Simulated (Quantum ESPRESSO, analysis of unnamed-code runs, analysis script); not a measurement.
Computed results, one entry a study.

### Where Mg_Sn puts its levels in SnO2 (P4_2/mnm) (Quantum ESPRESSO)

The cell holds 72 atoms: 23 Sn, 48 O and 1 Mg. Cell: a = 9.545 Å, b = 9.545 Å, c = 9.642 Å, α = 90.0°, β = 90.0°, γ = 90.0°. It derives from SnO2 (space group P4_2/mnm). Nearest the centre at fractional (0.500, 0.500, 0.667): Mg68 at 0.00 Å, O71 at 2.06 Å, O18 at 2.07 Å, O45 at 2.09 Å, O51 at 2.09 Å, O34 at 2.09 Å, O28 at 2.09 Å, Sn56 at 3.19 Å.

```
method                                                                                                      : Quantum ESPRESSO plane-wave DFT, PBEsol, GBRV 1.5 PBEsol potentials; relaxation of all atoms of a defect supercell (and 2 further levels or steps)
program                                                                                                     : Quantum ESPRESSO 7.5 and analysis script
settings of one run                                                                                         : k points one point (1/4, 1/4, 1/4), cutoff 544.228 eV, 315 bands, valence Mg: 10.0, Sn: 14.0, O: 6.0 e, potential kinds Mg: us, Sn: us, O: us, pp set GBRV 1.5 PBEsol, ecut scale 0.9, cell from relaxed with Quantum ESPRESSO at this level in an earlier run
cost                                                                                                        : 4 runs, 54 min in all on 4 MPI ranks of Arm Neoverse V2, shared host (the runs of this entry)
notes                                                                                                       : The program’s warnings: SCF correction compared to forces is large. Of the steps between neighbouring charges, (0/−1) (-0.02 eV) lies outside the gap. Where such a step puts a carrier into a host band, it costs more at these k-points than at the band edge (no band-filling term is applied), and its value means little; where the carrier stays bound, the too small gap or a large relaxation puts the step outside. Limits: one k-point off the zone centre stands for the whole zone; PBEsol makes the gap too small and tends to spread out bound carriers; spin–orbit coupling, which can matter with heavy atoms, is left out.
gap of the host                                                                                             : 0.90 eV
formation energy at charge minus 2, Fermi level at the valence top, the exchanged atoms from their elements : 2.40 eV
```

With Quantum ESPRESSO, Mg_Sn has (0/−1) at -0.02 (just under the valence top) and (−1/−2) at 0.40 eV from the valence top, in doubt (see the remarks), in a gap of 0.90 eV (charges −2 to 0 were run). The largest correction, 0.997 eV at charge −2, is 0.696 eV from the point charge and 0.302 eV from the shift.

[Logs are printed without paths, hosts, clocks, repeated set-up lines and the standing remarks that a program may print on its own settings, such as how far it seeks lower states.]

[Hosts, paths, dates, database ids (printed as entryN), source tags and the programs' standing remarks are cut or masked in the printed files.]
